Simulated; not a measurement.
# Angle-resolved view of monolayer GaS, part 2 of 3

How far below the vacuum do the levels of monolayer GaS lie, and where along the normal do they sit?

DFT, PBEsol, plane-wave PAW, default files, scalar-relativistic (the session's first sound run).

So far: Starting point; The crystal that the slab is cut from; Relaxation.

## Step 4: Bands by layer

The main run: bands along the zone's path, the projected DOS and the planar potential.

Input file input.yaml:

```yaml
crystal:
  lattice:
    - [3.5850000002, 0.0, 0.0]
    - [-1.7925000001, 3.1047010728, 0.0]
    - [0.0, 0.0, 19.65]
  atoms:
    - { symbol: S, position: [0.6666666667, 0.3333333333, 0.6163244512] }
    - { symbol: Ga, position: [0.3333333333, 0.6666666667, 0.5617081184] }
    - { symbol: Ga, position: [0.3333333333, 0.6666666667, 0.4382918816] }
    - { symbol: S, position: [0.6666666667, 0.3333333333, 0.3836755488] }
kpoints:
  mp_grid: { grid: [12, 12, 1] }
scf:
  occupations: { method: fermi_dirac, width: 0.02 }
  n_extra_bands: 8
hamiltonian:
  xc: pbesol
  pseudopotentials: { kind: paw }
output:
  forces: true
  write_potential: true
  volumetric_format: []
  efg: { contact_densities: true }
  dos:
    projected: true
    de: 0.05
    e_range: [-30, 12]
    method: { smearing: { sigma: 0.12, scheme: gaussian } }
  eigenstates:
    kpoints:
      - [0.33333333, 0.33333333, 0.0]
      - [0.31666667, 0.31666667, 0.0]
      - [0.3, 0.3, 0.0]
      - [0.28333333, 0.28333333, 0.0]
      - [0.26666667, 0.26666667, 0.0]
      - [0.25, 0.25, 0.0]
      # [... 40 more points ...]
      - [0.36666667, 0.26666667, 0.0]
      - [0.35, 0.3, 0.0]
    e_range: [-8.0, 6.0]
    unfold:
      supercell_matrix: [[1, 0, 0], [0, 1, 0], [0, 0, 1]]
      layers:
        axis: 3
        edges: [0.180113, 0.442024, 0.557976, 0.558349, 0.819887]
```

Command:

```bash
$ dft run input.yaml --threads 4 --pin off --max-ram 10240MiB --backend cpu --events-out ev --progress --plain --runs-dir out
```

Numbers of over 12 decimals in the logs are rounded to 6 here.

Output:

```text
[...]
Crystal: 4 atoms, lattice volume = 218.711 Å³
Basis set: ecut = 420 eV, 4187 PW (Γ), exchange–correlation on 48×48×270 points (8 copies of the dense FFT grid, shifted against one another)
Bands: 27, of which v1, the nominal top of the filled ones, is band 19 counted from 1 (18 counted from 0)
Symmetry: 12 space group operations
[...]
k-points: 19 of 144 (time reversal used)
[...]
SCF iter   1: F=—  HF=-9258.821658 eV  |F-HF|=—  |Δ(HF+E_count)|=         —  Δρ=3.43e-3  dr2=4.86e-2  ethr=1.77e-3  ⟨swp⟩=7.3  Hψ=2706  notcnv=0
[...]
SCF iter   8: F=-9258.809772 eV  HF=-9258.809772 eV  |F-HF|=5.58e-10  |Δ(HF+E_count)|=   1.33e-7  Δρ=3.31e-7  dr2=2.47e-10  ethr=6.56e-11  ⟨swp⟩=10.5  Hψ=3471  notcnv=0
SCF 1 converged in 8 iterations: F = -9258.809772 eV  dr2 = 2.47e-10
[...]
SCF converged after 8 iterations
an eigenvalue changed by more than its tolerance at an iteration that met the thresholds in force, so the SCF went on 1 time: the last check found none over its tolerance
Free energy (F): -9258.809772 eV
[...]
Internal energy: -9258.809772 eV  (E = F + TS)
E sigma→0 (E₀):  -9258.809772 eV
Fermi energy:    -0.357196 eV
[...]
--- Forces (eV/Å), atoms counted from 1 ---
  atom   1  S      0.00000000     0.00000000     0.05174871
  atom   2  Ga     0.00000000    -0.00000000     0.03074242
  atom   3  Ga     0.00000000    -0.00000000    -0.03074242
  atom   4  S      0.00000000     0.00000000    -0.05174871
  max |Σ_I F_I| component: 9.25e-17 eV/Å
[...]
atom   1  S  V_zz =    -6.100491   η = 0.0000   by run symmetry: allowed
            electrostatic potential = -1624.378845 V   contact ρ = 19702.199209 e/Å³
  atom   2  Ga V_zz =    -7.997055   η = 0.0000   by run symmetry: allowed
            electrostatic potential = -4121.053056 V   contact ρ = 187048.312527 e/Å³
  atom   3  Ga V_zz =    -7.997055   η = 0.0000   by run symmetry: allowed
            electrostatic potential = -4121.053056 V   contact ρ = 187048.312527 e/Å³
  atom   4  S  V_zz =    -6.100491   η = 0.0000   by run symmetry: allowed
            electrostatic potential = -1624.378845 V   contact ρ = 19702.199209 e/Å³
--- Band table (eV; the first three rows and the last of 19) ---
  k-point 0: bands = [... 15 lower, -2.4801, -2.3736, -2.3736, -1.6831, 0.9604, 1.9457, 3.6798, 3.6798, ... 4 higher]
  k-point 1: bands = [... 15 lower, -2.8701, -2.5967, -2.4763, -1.6104, 1.3818, 2.3364, 3.3455, 3.8244, ... 4 higher]
  k-point 2: bands = [... 15 lower, -3.6931, -2.8872, -2.7351, -1.5739, 1.9528, 2.1934, 3.6125, 4.1324, ... 4 higher]
  k-point 18: bands = [... 15 lower, -5.4582, -3.8461, -3.1703, -2.9928, 1.0731, 2.3859, 3.4094, 4.1928, ... 4 higher]
```

Elapsed: 11 s, on 4 threads of Arm Neoverse V1, shared host; peak memory 0.56 GiB; 41 s of CPU time.

Numbers from this step:

```
free energy                                                         : -9258.8098 eV
Fermi energy                                                        : -0.3572 eV
gap on the k-mesh                                                   : 2.399 eV
share of occupied states in no projected shell                      : 0.0037 of the occupied states in the window
ionisation potential, upper face                                    : 6.222 eV
upper vacuum level less the lowest empty level (Kohn–Sham affinity) : 3.822 eV
ionisation potential, lower face                                    : 6.222 eV
```

A(k,E), total over k along the path and E. Zero: valence-band maximum.

Ten even steps from '_' (0.07 eV⁻¹) to '@' (4.14 eV⁻¹), each cell a mean:
```
::....__....::::::--==++**++====++++++++--........==++::..::
::::::::--------------::::::----..____::==++====++==--::::::
......::::::------==::..____::::..________....::..____......
..::::::----====--::::::::::::--==--::..__________..::::::..
__..::::::..______..::......::::..--------::....::----::..__
::::..________________::::::..______..::----======::....::::
__________________________________________......____________
____________________________________________________________
____________________________________________________________
________________..................__________________________
________..::::::::::::--------::::::::::..__________________
____..::::..______::==##@@%%==::....__..::::..______________
====--..______..==++##++--++##++++==::....::------------====
----::::::::--++====--______::==::--==**********++----------
::::::..::++**====::__________::==----------====++++------::
__..::==**==::--::..............::::..____..::::::--==..____
..::--==--::::::::::::::::::::::::::::::::::......::----::..
====--..____..::__________________::..________________::--==
....______..::______________________....________________....
______..::..__________________________..::__________________
::::::::....::::::..............::::::....::..........::::::
......::::::..__......::::::..........::::....::::..........
```
Columns: k along the path (Å⁻¹) from 0 to 2.76; rows upwards: E (eV) from -6.49 to 5.56.

A(k,E), top over k along the path and E. Zero: valence-band maximum.

Values in eV⁻¹, 12 rows by 16 columns, each cell a mean:
```
0.26 0.24 0.26 0.37 0.49 0.53 0.63 0.60 0.56 0.50 0.57 0.50 0.40 0.64 0.43 0.26
0.30 0.33 0.41 0.51 0.59 0.48 0.27 0.37 0.41 0.23 0.12 0.19 0.29 0.19 0.25 0.30
0.18 0.22 0.21 0.15 0.17 0.37 0.43 0.41 0.35 0.45 0.49 0.40 0.36 0.46 0.31 0.18
0.08 0.04 0.03 0.03 0.04 0.07 0.22 0.12 0.05 0.06 0.14 0.25 0.30 0.14 0.06 0.08
0.02 0.02 0.03 0.04 0.05 0.06 0.08 0.07 0.06 0.05 0.04 0.04 0.04 0.03 0.02 0.02
0.03 0.05 0.14 0.26 0.31 0.37 0.46 0.41 0.34 0.29 0.19 0.06 0.05 0.04 0.04 0.03
0.27 0.29 0.21 0.14 0.46 1.06 1.46 1.32 0.76 0.43 0.28 0.32 0.29 0.28 0.28 0.26
0.58 0.42 0.49 0.91 0.89 0.60 0.16 0.33 0.76 0.77 0.99 1.04 1.05 0.77 0.52 0.59
0.20 0.56 0.87 0.55 0.49 0.33 0.30 0.31 0.42 0.47 0.26 0.31 0.38 0.62 0.55 0.19
0.65 0.49 0.19 0.34 0.27 0.11 0.10 0.11 0.17 0.39 0.27 0.13 0.07 0.11 0.42 0.64
0.17 0.18 0.35 0.20 0.06 0.04 0.03 0.04 0.05 0.11 0.34 0.13 0.05 0.06 0.09 0.17
0.42 0.41 0.30 0.22 0.18 0.17 0.16 0.16 0.17 0.19 0.27 0.38 0.35 0.35 0.37 0.42
```
Columns: k along the path (Å⁻¹) from 0 to 2.76; rows upwards: E (eV) from -6.49 to 5.56.

A(k,E), middle over k along the path and E. Zero: valence-band maximum.

Ten even steps from '_' (0.02 eV⁻¹) to '@' (0.78 eV⁻¹), each cell a mean:
```
++==::....::------==**@@@@@@##****##%%%%++--::::==@@@@====++
####%%######**++====**==--==++==......--**########****######
------==========++++::______::::..______....::--::....::----
----====**%%%%##++::..........--**==::..__________..--====--
::--**##++::....__..::..____....::++++==--::....::++**++--::
####==..______________......________::++**********++==++####
..______________________________________....::::..________..
____________________________________________________________
____________________________________________________________
____________........................________________________
________::======------------------======::__________________
....--++==::________..::::::....____..::++++::..............
%%%%++::________....::......::........__..--****########%%%%
==--::::::....::......________......::::----====--------====
--==--....----::::..____________::..::::::::::::------====--
__..--++++--..::..__..........__......__....--====----....__
__..::------::..::::::::::::::::::..::--====--::::----::..__
::::::..____....__________________........____________::::::
..________....______________________....__________________..
________....__________________________....__________________
..........::++****++==------==++****++::....__________......
....::--====--::--==++**##****++------====::____________....
```
Columns: k along the path (Å⁻¹) from 0 to 2.76; rows upwards: E (eV) from -6.49 to 5.56.

Peaks of A(k,E) at the labelled points: for each region the eleven nearest the zero at most, each over 6 % of that point's highest, and the highest may be left out; weight and spread sum the levels within three half widths or 0.3 eV, so near peaks share levels. Peaks of the spectral function, the first 40 of 66 rows:

| point | weight on | E (eV) | A (1/eV) | weight near the peak | rms spread of levels (eV) |
| --- | --- | --- | --- | --- | --- |
| K | total | -5.83 | 1.723 | 1 | 0 |
| K | total | -4.29 | 1.964 | 2 | 0.211 |
| K | total | -3.91 | 1.968 | 2 | 0.211 |
| K | total | -2.27 | 1.858 | 1 | 0 |
| K | total | -1.53 | 2.794 | 2 | 0.089 |
| K | total | 2.65 | 1.657 | 1 | 0 |
| K | total | 3.95 | 1.714 | 1 | 0 |
| K | total | 4.97 | 1.763 | 1 | 0 |
| K | top | -5.83 | 0.771 | 0.454 | 0 |
| K | top | -4.29 | 0.831 | 0.875 | 0.21 |
| K | top | -3.91 | 0.881 | 0.875 | 0.21 |
| K | top | -2.27 | 0.702 | 0.38 | 0 |
| K | top | -1.57 | 0.968 | 0.658 | 0.083 |
| K | top | 2.65 | 0.365 | 0.216 | 0 |
| K | top | 3.95 | 0.581 | 0.346 | 0 |
| K | top | 4.97 | 0.384 | 0.204 | 0 |
| K | middle | -5.85 | 0.178 | 0.091 | 0 |
| K | middle | -4.31 | 0.3 | 0.247 | 0.2 |
| K | middle | -3.93 | 0.204 | 0.247 | 0.2 |
| K | middle | -2.27 | 0.45 | 0.238 | 0 |
| K | middle | -1.43 | 1.031 | 0.68 | 0.067 |
| K | middle | 2.65 | 0.923 | 0.566 | 0 |
| K | middle | 3.95 | 0.547 | 0.305 | 0 |
| K | middle | 4.97 | 0.992 | 0.59 | 0 |
| Γ | total | -6.11 | 1.614 | 1 | 0 |
| Γ | total | -3.31 | 1.652 | 1 | 0 |
| Γ | total | -0.85 | 6.076 | 4 | 0.053 |
| Γ | total | -0.13 | 2.067 | 1 | 0 |
| Γ | total | 2.53 | 1.725 | 1 | 0 |
| Γ | total | 3.51 | 1.754 | 1 | 0 |
| Γ | total | 5.25 | 3.617 | 3 | 0.278 |
| Γ | top | -6.11 | 0.333 | 0.203 | 0 |
| Γ | top | -3.31 | 0.674 | 0.407 | 0 |
| Γ | top | -0.85 | 2.875 | 1.902 | 0.053 |
| Γ | top | -0.13 | 0.808 | 0.366 | 0 |
| Γ | top | 2.53 | 0.743 | 0.432 | 0 |
| Γ | top | 3.51 | 0.766 | 0.442 | 0 |
| Γ | top | 5.25 | 1.164 | 0.917 | 0.272 |
| Γ | middle | -6.11 | 0.944 | 0.592 | 0 |
| Γ | middle | -3.33 | 0.299 | 0.182 | 0 |

The DOS has structure finer than the step of the table below, so its rows give means over 1 eV, whole bins alone (the curve runs from -16.3 to 6.09 eV). Peaks (eV: height): total -14.1: 40.2, -2.3: 4.93, 5.8: 5.51; S 3p -3.4: 2.52, -2.9: 1.91, -2.3: 3.83, -1.8: 3.86; Ga 4p -3.4: 1.20, 3.1: 1.18, 4.9: 2.54, 5.6: 2.74; S 3s -14.4: 1.41, -11.6: 2.59, -5.9: 0.446; Ga 4s -6.7: 1.21, -5.9: 1.54, -3.4: 0.328, 3.9: 1.40.

DOS against E, zero at the valence-band maximum; means over each step; values in states/eV/cell:

| E (eV) | total | S 3p | Ga 4p | S 3s | Ga 4s | Ga 3d |
| --- | --- | --- | --- | --- | --- | --- |
| -15 | 0.636 | 0.00319 | 0.0116 | 0.0634 | 0.00262 | 0.555 |
| -14 | 19.4 | 0.0734 | 0.0952 | 0.362 | 0.0473 | 18.8 |
| -13 | 1.02 | 0.0195 | 0.162 | 0.527 | 0.168 | 0.143 |
| -12 | 2.53 | 0.0332 | 0.458 | 1.54 | 0.155 | 0.339 |
| -11 | 0.429 | 0.00182 | 0.0704 | 0.291 | 0.00632 | 0.0590 |
| -10 | 0 | 0 | 0 | 0 | 0 | 0 |
| -9 | 0 | 0 | 0 | 0 | 0 | 0 |
| -8 | 0 | 0 | 0 | 0 | 0 | 0 |
| -7 | 0.820 | 0.304 | 0.0406 | 0.0251 | 0.440 | 0.00392 |
| -6 | 2.06 | 0.751 | 0.336 | 0.183 | 0.761 | 0.0102 |
| -5 | 0.542 | 0.283 | 0.0546 | 0.0465 | 0.148 | 0.00392 |
| -4 | 1.16 | 0.675 | 0.291 | 0.0585 | 0.114 | 0.00690 |
| -3 | 2.55 | 1.63 | 0.684 | 0.0801 | 0.123 | 0.0143 |
| -2 | 4.04 | 3.23 | 0.619 | 0.0635 | 0.0652 | 0.0281 |
| -1 | 1.93 | 1.24 | 0.512 | 0.0194 | 0.122 | 0.0126 |
| 0 | 0.905 | 0.621 | 0.177 | 0.00473 | 0.0750 | 0.00421 |
| 1 | 0 | 0 | 0 | 0 | 0 | 0 |
| 2 | 0.122 | 0.0293 | 0.0580 | 0.0142 | 0.00942 | 5.5e-4 |
| 3 | 2.19 | 0.661 | 0.775 | 0.144 | 0.427 | 0.00758 |
| 4 | 1.72 | 0.512 | 0.343 | 0.0803 | 0.654 | 0.00204 |
| 5 | 2.95 | 0.437 | 1.58 | 0.170 | 0.139 | 0.00436 |

Sums over each group's atoms; a table of it gives point samples, which can step over narrow peaks. DOS of the group against E, zero at the valence-band maximum; 7 of 10 lines; values in states/eV:

| E (eV) | layer 1: S 3p | other layers: S 3p | layer 2: Ga 4p | layer 3: Ga 4p | layer 1: S 3s | other layers: S 3s | layer 2: Ga 4s |
| --- | --- | --- | --- | --- | --- | --- | --- |
| -15 | 0 | 0 | 1.7e-6 | 1.7e-6 | 1.2e-5 | 1.2e-5 | 0 |
| -14 | 0.0583 | 0.0583 | 0.0285 | 0.0285 | 0.0470 | 0.0470 | 0.0190 |
| -13 | 0.0101 | 0.0101 | 0.0915 | 0.0915 | 0.289 | 0.289 | 0.0961 |
| -12 | 0.0183 | 0.0183 | 0.218 | 0.218 | 0.702 | 0.702 | 0.0821 |
| -11 | 4.7e-6 | 4.7e-6 | 3.3e-4 | 3.3e-4 | 0.00154 | 0.00154 | 7.1e-6 |
| -10 | 0 | 0 | 0 | 0 | 0 | 0 | 0 |
| -9 | 0 | 0 | 0 | 0 | 0 | 0 | 0 |
| -8 | 0 | 0 | 0 | 0 | 0 | 0 | 0 |
| -7 | 0.116 | 0.116 | 0.0169 | 0.0169 | 0.00523 | 0.00523 | 0.161 |
| -6 | 0.540 | 0.540 | 0.311 | 0.311 | 0.157 | 0.157 | 0.562 |
| -5 | 0.130 | 0.130 | 0.0258 | 0.0258 | 0.0208 | 0.0208 | 0.0684 |
| -4 | 0.257 | 0.257 | 0.109 | 0.109 | 0.0250 | 0.0250 | 0.0505 |
| -3 | 0.667 | 0.667 | 0.270 | 0.270 | 0.0196 | 0.0196 | 0.0339 |
| -2 | 1.74 | 1.74 | 0.303 | 0.303 | 0.0325 | 0.0325 | 0.0348 |
| -1 | 0.664 | 0.664 | 0.276 | 0.276 | 0.0102 | 0.0102 | 0.0658 |
| 0 | 0.578 | 0.578 | 0.134 | 0.134 | 0.00192 | 0.00192 | 0.0610 |
| 1 | 0 | 0 | 0 | 0 | 0 | 0 | 0 |
| 2 | 3.5e-4 | 3.5e-4 | 7.0e-4 | 7.0e-4 | 1.7e-4 | 1.7e-4 | 8.8e-5 |
| 3 | 0.403 | 0.403 | 0.476 | 0.476 | 0.0846 | 0.0846 | 0.249 |
| 4 | 0.301 | 0.301 | 0.107 | 0.107 | 0.0368 | 0.0368 | 0.421 |
| 5 | 0.332 | 0.332 | 1.11 | 1.11 | 0.120 | 0.120 | 0.0912 |

Simulated valence spectra by photon energy, shown to 13 eV, since a deeper line would dwarf them at some energies; the 100 % can be that line's tail at the edge; this run's widths, added to any smearing of the DOS itself: Gaussian 0.15 eV, Lorentzian 0.1 eV plus 0.03 an eV of depth. The intensity by binding energy, zero at the valence-band maximum; values in % of the maximum within 13 eV:

| binding energy (eV) | 21.2 eV | 100 eV | 1486.7 eV | 5414.7 eV | 8047.8 eV |
| --- | --- | --- | --- | --- | --- |
| -1 | 0.916 | 0.831 | 0.866 | 0.624 | 0.573 |
| 0 | 33.1 | 13.1 | 15.0 | 13.8 | 13.3 |
| 1 | 44.2 | 17.2 | 21.2 | 19.8 | 18.8 |
| 2 | 98.2 | 38.7 | 39.6 | 28.3 | 24.2 |
| 3 | 48.0 | 19.1 | 23.3 | 20.7 | 19.2 |
| 4 | 18.9 | 8.76 | 12.5 | 14.3 | 14.5 |
| 5 | 9.48 | 5.86 | 9.71 | 14.0 | 15.3 |
| 6 | 28.7 | 16.7 | 38.9 | 68.1 | 76.5 |
| 7 | 8.32 | 6.69 | 13.2 | 23.3 | 26.7 |
| 8 | 0.805 | 3.44 | 3.76 | 3.09 | 3.07 |
| 9 | 0.374 | 4.62 | 4.66 | 2.99 | 2.72 |
| 10 | 0.231 | 7.40 | 7.70 | 5.11 | 4.63 |
| 11 | - | 17.6 | 23.1 | 21.6 | 21.0 |
| 12 | - | 53.0 | 80.4 | 87.4 | 87.0 |

Maxima picked by a test of local sharpness, so broad peaks and shoulders can be missing; peaks within 0.45 eV of a curve's cut are left out. Valence peaks, by row, the first 40 of 44 rows:

| photon energy (eV) | binding energy (eV) | height (% of the maximum within 13 eV) | main shell | its share (%) |
| --- | --- | --- | --- | --- |
| 21.2 | 6.687 | 16.05 | S 3p | 93.62 |
| 21.2 | 5.887 | 30.67 | S 3p | 85.8 |
| 21.2 | 3.387 | 62.08 | S 3p | 87.13 |
| 21.2 | 2.937 | 49.21 | S 3p | 88.84 |
| 21.2 | 2.237 | 98.34 | S 3p | 93.32 |
| 21.2 | 1.887 | 100 | S 3p | 94.87 |
| 21.2 | 1.287 | 56.55 | S 3p | 88.93 |
| 21.2 | 0.08726 | 37.52 | S 3p | 92.39 |
| 100 | 14.09 | 1096 | Ga 3d | 99.63 |
| 100 | 6.637 | 10.96 | S 3p | 51.24 |
| 100 | 5.937 | 17.52 | S 3p | 55.94 |
| 100 | 3.387 | 24.87 | S 3p | 81.69 |
| 100 | 2.937 | 19.42 | S 3p | 84.57 |
| 100 | 2.237 | 38.55 | S 3p | 89.41 |
| 100 | 1.887 | 39.42 | S 3p | 90.39 |
| 100 | 0.08726 | 14.81 | S 3p | 87.94 |
| 1487 | 14.09 | 907.6 | Ga 3d | 98.53 |
| 1487 | 11.74 | 86.83 | S 3s | 57.86 |
| 1487 | 6.637 | 24.77 | Ga 4s | 59.44 |
| 1487 | 5.937 | 40.44 | Ga 4s | 45.69 |
| 1487 | 4.637 | 9.957 | Ga 4s | 30.63 |
| 1487 | 3.387 | 34.45 | S 3p | 49.49 |
| 1487 | 2.237 | 40.56 | S 3p | 71.31 |
| 1487 | 1.937 | 39.97 | S 3p | 74.46 |
| 1487 | 1.237 | 26.58 | S 3p | 58.95 |
| 1487 | 0.08726 | 17.16 | S 3p | 63.69 |
| 5415 | 14.09 | 273.5 | Ga 3d | 92.08 |
| 5415 | 11.74 | 100 | S 3s | 81.64 |
| 5415 | 6.637 | 46.47 | Ga 4s | 82.61 |
| 5415 | 5.937 | 70.42 | Ga 4s | 68.4 |
| 5415 | 4.637 | 13.92 | Ga 4s | 57.13 |
| 5415 | 3.387 | 36.3 | Ga 4s | 33.29 |
| 5415 | 2.287 | 30.07 | S 3p | 48.34 |
| 5415 | 1.237 | 24.23 | Ga 4s | 33.3 |
| 5415 | 0.08726 | 16.08 | Ga 4s | 44.36 |
| 8048 | 14.14 | 168.5 | Ga 3d | 85.38 |
| 8048 | 11.74 | 100 | S 3s | 84.5 |
| 8048 | 6.637 | 53.62 | Ga 4s | 86.54 |
| 8048 | 5.937 | 79.07 | Ga 4s | 73.63 |
| 8048 | 4.637 | 15.04 | Ga 4s | 63.9 |

(Continued in part 3 of 3.)

[Logs are printed without paths, hosts, clocks, repeated set-up lines and the standing remarks that a program may print on its own settings, such as how far it seeks lower states.]

[Hosts, paths, dates, database ids (printed as entryN), source tags and the programs' standing remarks are cut or masked in the printed files.]

[Maps of the electrostatic potential energy from the program leave out the sawtooth potential of an applied field or a dipole correction, so their vacuum need not be flat; work functions include it.]
